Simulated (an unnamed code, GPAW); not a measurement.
**Optical response of a layer of ZrBr (model structure)**

Aim: how much light one layer of ZrBr (model structure) absorbs, and at which energies. The cell was made here by substitution or stacking, whether or not such a phase is known. The cell is first relaxed with the unnamed code.

Program: GPAW 26.7.0. Level of theory: DFT, LDA, plane-wave PAW (GPAW data sets), scalar-relativistic, RPA, optical limit. Results are calculated unless marked as measured.

## 1. Starting point

The cell holds 4 atoms: 2 Zr and 2 Br. Its edges and angles: a = 3.609 Å, b = 3.609 Å, c = 38.384 Å, α = 90.0°, β = 90.0°, γ = 60.0°. All Cl replaced by Br in a single layer of ZrCl. Vacuum lies along c. The height across the vacuum is the one that the program set for its solve, not the one typed.

## 2. Relaxation

The structure was built or cut out here, so it is relaxed before any spectrum is computed.

This step: DFT, LDA, plane-wave PAW, default files, scalar-relativistic, relaxation (unnamed code).

Contents of input.yaml:

```yaml
crystal:
  lattice:
    - [3.6094296019, 0.0, 0.0]
    - [1.8047148009, 3.1258577284, 0.0]
    - [0.0, 0.0, 22.888944]
  atoms:
    - { symbol: Zr, position: [0.3333333333, 0.3333333333, 0.54816426] }
    - { symbol: Zr, position: [0.6666666667, 0.6666666667, 0.45183574] }
    - { symbol: Br, position: [0.0, 0.0, 0.34071272] }
    - { symbol: Br, position: [0.0, 0.0, 0.65928728] }
  periodic: [true, true, false]
kpoints:
  mp_grid: { grid: [7, 7, 1] }
scf:
  occupations: { method: fermi_dirac, width: 0.05 }
hamiltonian:
  xc: lda
output:
  forces: true
  stress: true
relax:
  f_tol: 0.02
  max_steps: 50
  cell: {}
```

Run with:

```
$ dft run input.yaml --threads 1 --pin off --max-ram 4096MiB --backend cpu --events-out ev --progress --plain --runs-dir out
```

Numbers of over 12 decimals in the logs are rounded to 6 here.

The log of the run:

```text
Warning: crystal.periodic: the lattice vector that does not repeat stood 0.000° off the slab's normal, 22.889 Å along it as the deck builds it. The run solves the slab on a vector along the normal, 38.384 Å long, with every atom where it was (on the deck's vector they left 15.60 Å outside them, and the widest stretch free of ions among them is 2.54 Å). A fractional position that the run reports is one of the run's ce [...]
crystal.periodic: the lattice vector that does not repeat stood 0.000° off the slab's normal, 22.889 Å along it as the deck builds it. The run solves the slab on a vector along the normal, 38.384 Å long, with every atom where it was (on the deck's vector they left 15.60 Å outside them, and the widest stretch free of ions among them is 2.54 Å). A fractional position that the run reports is one of the run's cell, which [...]
Engine: dft, aarch64-unknown-linux-gnu
Pseudopotentials: kind: paw
Pseudopotential: Zr, paw, valence charge 12, recommended cutoff 420 eV (normal), Zr.paw
Pseudopotential: Br, paw, valence charge 7, recommended cutoff 420 eV (normal), Br.paw
Functional definition: SPW92
  exchange = slater_x
  correlation = pw_c
Crystal: 4 atoms, lattice volume = 433.066 Å³
Basis set: ecut = 420 eV, 8361 PW (Γ)
Bands: 23, of which v1, the nominal top of the filled ones, is band 19 counted from 1 (18 counted from 0)
Symmetry: 12 space group operations
Space group: P-3m1 (ITA 164), of the structure as read, at distance tolerance 7.6e-5 Å
k-points: 8 of 49
Non-local potential: Zr, projectors of the file, l = 0: 3, l = 1: 2, l = 2: 2, l = 3: 2
Non-local potential: Br, projectors of the file, l = 0: 2, l = 1: 2, l = 2: 2
PAW form: soft (Blöchl's): semilocal exchange-correlation on the pseudo side does not see the compensation charge
PAW frozen core: Zr, regenerated for the run's functional, and the local potential with it (the file was generated under x = pbe(κ = 0.804, μ = 0.219515), c = pbe(β = 0.066725))
PAW frozen core: Br, regenerated for the run's functional, and the local potential with it (the file was generated under x = pbe(κ = 0.804, μ = 0.219515), c = pbe(β = 0.066725))
PAW one-centre angular grid: Zr, 590 points (default); XC on 64 Gauss nodes
PAW one-centre angular grid: Br, 110 points (default); XC on 64 Gauss nodes
Initial density: superposition of atomic densities (neutral atoms: chi_scale 0, normalization atom), corrected by the library's trained network
Initial wavefunctions: pseudopotential atomic-orbital guess
Functional: x = slater, c = lda
SCF iter   1: F=—  HF=-13543.899881 eV  |F-HF|=—  |Δ(HF+E_count)|=         —  Δρ=2.55e-3  dr2=3.26e-2  ethr=1.77e-3  ⟨swp⟩=10.9  Hψ=1240  notcnv=0
preconditioner: auto → LDOS  [insulator: Δε(μ)=0.351 eV  Ē_g=5.389 eV  σ=0.050 eV  W_gap=0.86  n_scr=22 (ndim 8)  ℏωp=8.4 eV  f_vac=0.710  D(μ)=0.78/eV (n_scr^D=6)  ε∞_Penn≈3.4  β→1.0]
SCF iter   2: F=—  HF=-13543.913652 eV  |F-HF|=—  |Δ(HF+E_count)|=   1.38e-2  Δρ=1.79e-3  dr2=1.24e-1  ethr=8.57e-5  ⟨swp⟩=3.0  Hψ=456  notcnv=0
SCF iter   3: F=—  HF=-13543.903790 eV  |F-HF|=—  |Δ(HF+E_count)|=   9.86e-3  Δρ=9.87e-4  dr2=3.79e-2  ethr=8.57e-5  ⟨swp⟩=2.5  Hψ=303  notcnv=0
SCF iter   4: F=—  HF=-13543.900436 eV  |F-HF|=—  |Δ(HF+E_count)|=   3.35e-3  Δρ=3.04e-4  dr2=2.80e-3  ethr=8.57e-5  ⟨swp⟩=1.8  Hψ=278  notcnv=0
SCF iter   5: F=—  HF=-13543.900178 eV  |F-HF|=—  |Δ(HF+E_count)|=   2.58e-4  Δρ=4.58e-5  dr2=1.45e-5  ethr=7.37e-6  ⟨swp⟩=2.8  Hψ=302  notcnv=0
SCF iter   6: F=—  HF=-13543.900216 eV  |F-HF|=—  |Δ(HF+E_count)|=   3.83e-5  Δρ=1.28e-5  dr2=1.09e-6  ethr=3.82e-8  ⟨swp⟩=3.6  Hψ=460  notcnv=0
SCF iter   7: F=-13543.900217 eV  HF=-13543.900216 eV  |F-HF|=1.24e-7  |Δ(HF+E_count)|=   2.38e-7  Δρ=4.45e-6  dr2=7.64e-8  ethr=2.63e-10  ⟨swp⟩=6.1  Hψ=1142  notcnv=0
SCF 1 converged in 7 iterations: F = -13543.900217 eV  dr2 = 7.64e-8
  greatest PAW one-centre occupation: 0.997 electrons in one spin orbital (limit 2), on the Zr atom at site 1 (counted from 0), in its partial waves of l = 0
relax step   1: F+E_penalty+E_count = -13543.90021651 eV  Δ(F+E_penalty+E_count) = +0.000e0 eV  max|allowed force component| = 3.081e0 eV/Å  Δτ_max = 0.0000 Å  P = -8.804 N/m  Ω = 433.066 Å³  fix = [c, alpha, beta]  reactions: c -0.000 N/m  (7 SCF iters, dr2 threshold 1.00e-7 eV, accepted)
Crystal: 4 atoms, lattice volume = 425.742 Å³
Basis set: ecut = 420 eV, 8187 PW (Γ)
Initial density: handed on by an earlier stage of this run
Initial wavefunctions: those handed on with the density
SCF iter   1: F=—  HF=-13545.756467 eV  |F-HF|=—  |Δ(HF+E_count)|=         —  Δρ=7.45e-3  dr2=1.53e0  ethr=3.10e-3  ⟨swp⟩=15.2  Hψ=1316  notcnv=0
preconditioner: auto → LDOS  [insulator: Δε(μ)=0.317 eV  Ē_g=6.090 eV  σ=0.050 eV  W_gap=0.84  n_scr=22 (ndim 8)  ℏωp=8.4 eV  f_vac=0.721  D(μ)=0.80/eV (n_scr^D=6)  ε∞_Penn≈2.9  β→1.0]
SCF iter   2: F=—  HF=-13547.939022 eV  |F-HF|=—  |Δ(HF+E_count)|=    2.18e0  Δρ=1.85e-2  dr2=1.37e1  ethr=3.10e-3  ⟨swp⟩=5.1  Hψ=508  notcnv=0  defer=1  recentre
SCF iter   3: F=—  HF=-13545.530491 eV  |F-HF|=—  |Δ(HF+E_count)|=    2.41e0  Δρ=2.02e-3  dr2=1.75e-2  ethr=3.10e-3  ⟨swp⟩=4.1  Hψ=441  notcnv=0
SCF iter   4: F=—  HF=-13545.527337 eV  |F-HF|=—  |Δ(HF+E_count)|=   3.15e-3  Δρ=1.20e-3  dr2=2.02e-2  ethr=4.60e-5  ⟨swp⟩=4.4  Hψ=582  notcnv=0
SCF iter   5: F=—  HF=-13545.523933 eV  |F-HF|=—  |Δ(HF+E_count)|=   3.40e-3  Δρ=4.17e-4  dr2=3.70e-3  ethr=4.60e-5  ⟨swp⟩=2.2  Hψ=297  notcnv=0
SCF iter   6: F=—  HF=-13545.523601 eV  |F-HF|=—  |Δ(HF+E_count)|=   3.32e-4  Δρ=6.42e-5  dr2=2.54e-5  ethr=9.73e-6  ⟨swp⟩=2.9  Hψ=295  notcnv=0
SCF iter   7: F=—  HF=-13545.523646 eV  |F-HF|=—  |Δ(HF+E_count)|=   4.49e-5  Δρ=2.75e-5  dr2=7.51e-6  ethr=6.69e-8  ⟨swp⟩=3.9  Hψ=453  notcnv=0
SCF iter   8: F=-13545.523645 eV  HF=-13545.523645 eV  |F-HF|=6.53e-8  |Δ(HF+E_count)|=   1.16e-6  Δρ=4.94e-6  dr2=1.42e-7  ethr=1.05e-9  ⟨swp⟩=5.5  Hψ=1109  notcnv=0
SCF 2 converged in 8 iterations: F = -13545.523645 eV  dr2 = 1.42e-7
relax step   2: F+E_penalty+E_count = -13545.52364511 eV  Δ(F+E_penalty+E_count) = -1.623e0 eV  max|allowed force component| = 2.044e0 eV/Å  Δτ_max = 0.1949 Å  P = -9.382 N/m  Ω = 425.742 Å³  energy of the carried Pulay correction = +2.234e-4 eV  fix = [c, alpha, beta]  reactions: c -0.000 N/m  (8 SCF iters, dr2 threshold 4.00e-7 eV, accepted)
Crystal: 4 atoms, lattice volume = 417.064 Å³
Basis set: ecut = 420 eV, 8067 PW (Γ)
iter 1 solved again at ethr=1.82e-3 eV; its pass at ethr=3.10e-3 eV (dr2=6.93e-1 eV) is discarded
SCF iter   1: F=—  HF=-13546.393119 eV  |F-HF|=—  |Δ(HF+E_count)|=         —  Δρ=5.12e-3  dr2=6.82e-1  ethr=1.82e-3  ⟨swp⟩=2.0  Hψ=1517  notcnv=0
preconditioner: auto → LDOS  [metal: Δε(μ)=0.099 eV  Ē_g=6.839 eV  σ=0.050 eV  W_gap=0.44  n_scr=22 (ndim 8)  ℏωp=8.5 eV  f_vac=0.731  D(μ)=1.94/eV (n_scr^D=10)  β→1.0]
SCF iter   2: F=—  HF=-13546.687717 eV  |F-HF|=—  |Δ(HF+E_count)|=   2.95e-1  Δρ=8.92e-3  dr2=2.20e0  ethr=1.79e-3  ⟨swp⟩=4.1  Hψ=460  notcnv=0  recentre
SCF iter   3: F=—  HF=-13546.284473 eV  |F-HF|=—  |Δ(HF+E_count)|=   4.03e-1  Δρ=7.32e-4  dr2=9.57e-3  ethr=1.79e-3  ⟨swp⟩=3.4  Hψ=449  notcnv=0
SCF iter   4: F=—  HF=-13546.280336 eV  |F-HF|=—  |Δ(HF+E_count)|=   4.14e-3  Δρ=2.13e-4  dr2=2.77e-4  ethr=2.52e-5  ⟨swp⟩=3.4  Hψ=429  notcnv=0
SCF iter   5: F=—  HF=-13546.280362 eV  |F-HF|=—  |Δ(HF+E_count)|=   2.63e-5  Δρ=6.00e-5  dr2=3.51e-5  ethr=7.29e-7  ⟨swp⟩=2.9  Hψ=344  notcnv=0
SCF iter   6: F=—  HF=-13546.280366 eV  |F-HF|=—  |Δ(HF+E_count)|=   3.43e-6  Δρ=1.87e-5  dr2=1.98e-6  ethr=9.23e-8  ⟨swp⟩=3.5  Hψ=403  notcnv=0
SCF iter   7: F=-13546.280366 eV  HF=-13546.280366 eV  |F-HF|=4.39e-8  |Δ(HF+E_count)|=   4.56e-7  Δρ=4.54e-6  dr2=9.29e-8  ethr=1.05e-9  ⟨swp⟩=7.5  Hψ=958  notcnv=0
SCF 3 converged in 7 iterations: F = -13546.280366 eV  dr2 = 9.29e-8
relax step   3: F+E_penalty+E_count = -13546.28036633 eV  Δ(F+E_penalty+E_count) = -7.567e-1 eV  max|allowed force component| = 1.161e0 eV/Å  Δτ_max = 0.1945 Å  P = -7.236 N/m  Ω = 417.064 Å³  energy of the carried Pulay correction = +4.931e-4 eV  fix = [c, alpha, beta]  reactions: c -0.000 N/m  (7 SCF iters, dr2 threshold 4.00e-7 eV, accepted)
[...]
relax step   4: F+E_penalty+E_count = -13546.69733847 eV  Δ(F+E_penalty+E_count) = -4.170e-1 eV  max|allowed force component| = 8.010e-1 eV/Å  Δτ_max = 0.1922 Å  P = -2.476 N/m  Ω = 403.314 Å³  energy of the carried Pulay correction = +9.318e-4 eV  fix = [c, alpha, beta]  reactions: c -0.000 N/m  (8 SCF iters, dr2 threshold 4.00e-7 eV, accepted)
[...]
relax step   5: F+E_penalty+E_count = -13546.77284927 eV  Δ(F+E_penalty+E_count) = -7.551e-2 eV  max|allowed force component| = 1.066e-1 eV/Å  Δτ_max = 0.0754 Å  P = +0.435 N/m  Ω = 393.673 Å³  energy of the carried Pulay correction = +1.248e-3 eV  fix = [c, alpha, beta]  reactions: c +0.000 N/m  (7 SCF iters, dr2 threshold 4.00e-7 eV, accepted)
[...]
relax step   6: F+E_penalty+E_count = -13546.77618107 eV  Δ(F+E_penalty+E_count) = -3.332e-3 eV  max|allowed force component| = 4.890e-2 eV/Å  Δτ_max = 0.0307 Å  P = +0.075 N/m  Ω = 393.079 Å³  energy of the carried Pulay correction = +1.268e-3 eV  fix = [c, alpha, beta]  reactions: c +0.000 N/m  (6 SCF iters, dr2 threshold 4.00e-7 eV, accepted)
[...]
relax step   7: F+E_penalty+E_count = -13546.77650162 eV  Δ(F+E_penalty+E_count) = -3.205e-4 eV  max|allowed force component| = 5.115e-3 eV/Å  Δτ_max = 0.0074 Å  P = -0.048 N/m  Ω = 394.112 Å³  energy of the carried Pulay correction = +1.234e-3 eV  fix = [c, alpha, beta]  reactions: c -0.000 N/m  (5 SCF iters, dr2 threshold 1.49e-7 eV, accepted)
Initial wavefunctions: pseudopotential atomic-orbital guess (no wavefunctions were taken with the density)
iter 1 solved again at ethr=1.60e-7 eV; its pass at ethr=3.10e-3 eV (dr2=6.08e-5 eV) is discarded
SCF iter   1: F=—  HF=-13546.775174 eV  |F-HF|=—  |Δ(HF+E_count)|=         —  Δρ=4.65e-5  dr2=1.10e-6  ethr=1.60e-7  ⟨swp⟩=6.9  Hψ=2271  notcnv=0
preconditioner: auto → LDOS  [insulator: Δε(μ)=0.386 eV  Ē_g=7.677 eV  σ=0.050 eV  W_gap=0.83  n_scr=22 (ndim 8)  ℏωp=8.8 eV  f_vac=0.742  D(μ)=0.71/eV (n_scr^D=6)  ε∞_Penn≈2.3  β→1.0]
SCF iter   2: F=—  HF=-13546.775052 eV  |F-HF|=—  |Δ(HF+E_count)|=   1.22e-4  Δρ=3.15e-6  dr2=4.41e-8  ethr=2.91e-9  ⟨swp⟩=3.9  Hψ=466  notcnv=0
SCF iter   3: F=—  HF=-13546.775052 eV  |F-HF|=—  |Δ(HF+E_count)|=   1.08e-8  Δρ=2.63e-6  dr2=9.66e-8  ethr=1.16e-10  ⟨swp⟩=3.4  Hψ=442  notcnv=0
SCF iter   4: F=—  HF=-13546.775052 eV  |F-HF|=—  |Δ(HF+E_count)|=   1.83e-8  Δρ=8.35e-7  dr2=1.95e-8  ethr=1.16e-10  ⟨swp⟩=3.0  Hψ=340  notcnv=0
SCF iter   5: F=—  HF=-13546.775052 eV  |F-HF|=—  |Δ(HF+E_count)|=   3.10e-9  Δρ=1.20e-7  dr2=7.80e-11  ethr=5.14e-11  ⟨swp⟩=2.8  Hψ=299  notcnv=0
SCF iter   6: F=-13546.775052 eV  HF=-13546.775052 eV  |F-HF|=1.09e-10  |Δ(HF+E_count)|=  4.91e-11  Δρ=4.98e-8  dr2=1.08e-11  ethr=1.00e-12  ⟨swp⟩=11.9  Hψ=1525  notcnv=0
SCF 8 converged in 6 iterations: F = -13546.775052 eV  dr2 = 1.08e-11
relax step   8: F+E_penalty+E_count = -13546.77505167 eV  Δ(F+E_penalty+E_count) = +1.450e-3 eV  max|allowed force component| = 5.237e-3 eV/Å  Δτ_max = 0.0000 Å  P = -0.047 N/m  Ω = 394.112 Å³  fix = [c, alpha, beta]  reactions: c -0.000 N/m  stress off target by 4.73e-2 N/m on what of the cell is left free  SCF on the basis re-selected at this cell (its energy is not comparable with the rows above)  (6 SCF iters)
basis re-selected at this cell: Δ(F+E_penalty+E_count) = +1.450e-3 eV, ΔP = +0.001 N/m vs the last step (what re-selecting the basis moved, of the pressure what is left beyond the Pulay correction that the steps carried, after the strain that the cell walked since its last selection, with what the two solves' SCF thresholds leave and, on support functions, any second-order correction that the steps lacked; it is no measure of the basis error at this ecutwfc). The dense FFT grid was sized anew with the basis: this SCF ran on 24×24×270 points, the steps before it on 25×25×270, so part of this shift can come from that change (see relax.cell in the input reference). [rest of the remark cut]
SCF converged after 6 iterations
Free energy (F): -13546.775052 eV
Harris-Foulkes:  -13546.775052 eV  (|F-HF|=1.09e-10)
Internal energy: -13546.768942 eV  (E = F + TS)
E sigma→0 (E₀):  -13546.771997 eV
Entropy (-TS):   -0.006110 eV (-1.527 meV/atom)
Fermi energy:    -3.772687 eV
--- Per-component energies (eV) ---
  E_band       = -808.859039
  E_kinetic    = 937.568108
  E_local      = -92803.575912  (includes V_loc(G=0)·N_el)
  E_nonlocal   = 312.058847
  E_hartree    = 45764.838472
  E_xc         = -845.057455
  E_vxc        = -593.038148  (∫ρ·V_xc dr)
  E_paw        = -10019.926391  (= ΣΔE_a)
  E_vpaw       = -191.548463  (= ΣTr[D̂ρ^β])
  E_aug_tail   = 0.000046  (compensation charges beyond the density's cutoff)
  E_ewald      = 43106.171520
  E_core_change = 1.153824  (= ΣΔE_core)
  E_smearing   = -0.006110  (= −TS)
  E_closure    = 0.000000  (closes the sum)
  Σ components = -13546.775052   (vs F -13546.775052, Δ=0.00e0)
--- Forces (eV/Å), atoms counted from 1 ---
  atom   1  Zr    -0.00000000    -0.00000000     0.00523707
  atom   2  Zr     0.00000000     0.00000000    -0.00523707
  atom   3  Br     0.00000000     0.00000000     0.00416778
  atom   4  Br    -0.00000000     0.00000000    -0.00416778
  max |Σ_I F_I| component: 1.85e-17 eV/Å
--- 2D stress c σ (N/m, compression-positive) ---
       -0.047274       0.000000       0.000000
        0.000000      -0.047274       0.000000
        0.000000       0.000000      -0.000000
  P = ½ c Tr σ = -0.0473 N/m
--- Relaxed structure (7 steps of the walk, 7 accepted, 1 SCFs on fresh bases) ---
  F+E_penalty+E_count = -13546.77505167 eV   max|allowed force component| = 5.237e-3 eV/Å   (the final SCF, on the basis selected at the relaxed cell)
  cell:  # Å, volume = 394.1118 Å³
    - [3.443271, 2.7538630420426e-11, 0]
    - [1.721635, 2.981960, 0]
    - [0, 0, 38.383671]
  atoms:
    - { symbol: Zr, position: [0.333333, 0.333333, 0.328419] }
    - { symbol: Zr, position: [0.666667, 0.666667, 0.267901] }
    - { symbol: Br, position: [0, 0, 0.219531] }
    - { symbol: Br, position: [0, 0, 0.376788] }
```

Wall time 36 s (1 thread of Arm Neoverse V2, shared host); peak memory 0.5 GiB.

With the open boundary the program solves in a cell lengthened to 38.4 Å along the normal; volumes below are of that cell.

Relaxation path:

| step | energy less that of the first step (eV) | largest force component (eV/Å) | volume (Å³) |
| --- | --- | --- | --- |
| 1 | 0.0000 | 3.0810 | 433.07 |
| 2 | -1.6234 | 2.0437 | 425.74 |
| 3 | -2.3801 | 1.1614 | 417.06 |
| 4 | -2.7971 | 0.8010 | 403.31 |
| 5 | -2.8726 | 0.1066 | 393.67 |
| 6 | -2.8760 | 0.0489 | 393.08 |
| 7 | -2.8763 | 0.0051 | 394.11 |
| 8* | -2.8748 | 0.0052 | 394.11 |

Relaxation steps marked * repeat the geometry before them on a plane-wave basis chosen anew for their cell, so energy and pressure can jump there.

The run keeps the 12 symmetry operations that it works with, so distortions that break them were not tested.

| cell as run | before | after | change |
| --- | --- | --- | --- |
| a (Å) | 3.609 | 3.443 | -4.6 % |
| b (Å) | 3.609 | 3.443 | -4.6 % |

The atoms that moved most (Å, along periodic axes as changes of fractional coordinates times the final cell, across vacuum about the mean position):

| atom | dx | dy | dz | length |
| --- | --- | --- | --- | --- |
| Br4 | 0.000 | 0.000 | -0.628 | 0.628 |
| Br3 | 0.000 | 0.000 | 0.628 | 0.628 |
| Zr2 | 0.000 | 0.000 | -0.059 | 0.059 |
| Zr1 | 0.000 | 0.000 | 0.059 | 0.059 |

Final coordinates:

```
Zr Br
1.0
     3.44327    0.00000    0.00000
     1.72164    2.98196    0.00000
     0.00000    0.00000   38.38367
Zr Br
2 2
Cartesian
  1.7216 0.9940 12.6059
  3.4433 1.9880 10.2830
  0.0000 0.0000 8.4264
  0.0000 0.0000 14.4625
```

The relaxation ends with a largest force component of 0.0052 eV/Å.

(Part 1 of 2 ends here.)

[Machine, clock and banner lines and Python warnings are left out of the logs.]

[Logs are printed without paths, hosts, clocks, repeated set-up lines and the standing remarks that a program may print on its own settings, such as how far it seeks lower states.]

[Hosts, paths, dates, database ids (printed as entryN), source tags and the programs' standing remarks are cut or masked in the printed files.]
